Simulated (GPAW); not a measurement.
Planning a run of GPAW 26.7.0 on LiF (P6_3mc). The input:

```python
import json
import numpy as np
from gpaw.mpi import world
from gpaw.response.g0w0 import G0W0

gw = G0W0('full.gpw',
    filename='gw',
    kpts=[0],
    bands=(6, 10),
    ecut=120,
    nbands=116,
    integrate_gamma='WS',
    ppa=True)
gw.calculate()
res = {mode: {k: v for k, v in r.items() if k != 'sigma_eskwn'}
       for mode, r in gw.all_results.items()}

if world.rank == 0:
    with open('result.json', 'w') as f:
        json.dump(res, f, default=lambda x: x.tolist())
```

```sh
mpirun -n 4 gpaw python run.py
```

The stored states that it reads are on a 3×3×4 mesh. Symmetry: P6_3mc, No. 186, hexagonal system. Conventional cell: a = 3.061 Å, b = 3.061 Å, c = 4.807 Å, α = 90.00°, β = 90.00°, γ = 120.00°. Nearest to Li lie 4 F at 1.85 to 1.86 Å. Nearest to F lie 4 Li at 1.85 to 1.86 Å. Farther neighbours and most contacts between anions are not listed.

Question: Estimate wall time and host memory on 4 MPI ranks of Arm Neoverse V1, shared host.

It took 18 s; on shared hardware allow 8.8 s to 35 s. Peak host memory was 0.85 GiB.

The screening grows as filled bands × empty bands × pairs of k points, times the square of the screening basis for the matrix.

[Paths, hosts, dates, memory and timing lines, banners, echoed tables and standing remarks are left out of the program output.]

[Logs are printed without paths, hosts, clocks, repeated set-up lines and the standing remarks that a program may print on its own settings, such as how far it seeks lower states.]

[Runs of the session that timed out or met a known fault of the program may be left out.]

[Hosts, paths, dates, database ids (printed as entryN), source tags and the programs' standing remarks are cut or masked in the printed files.]
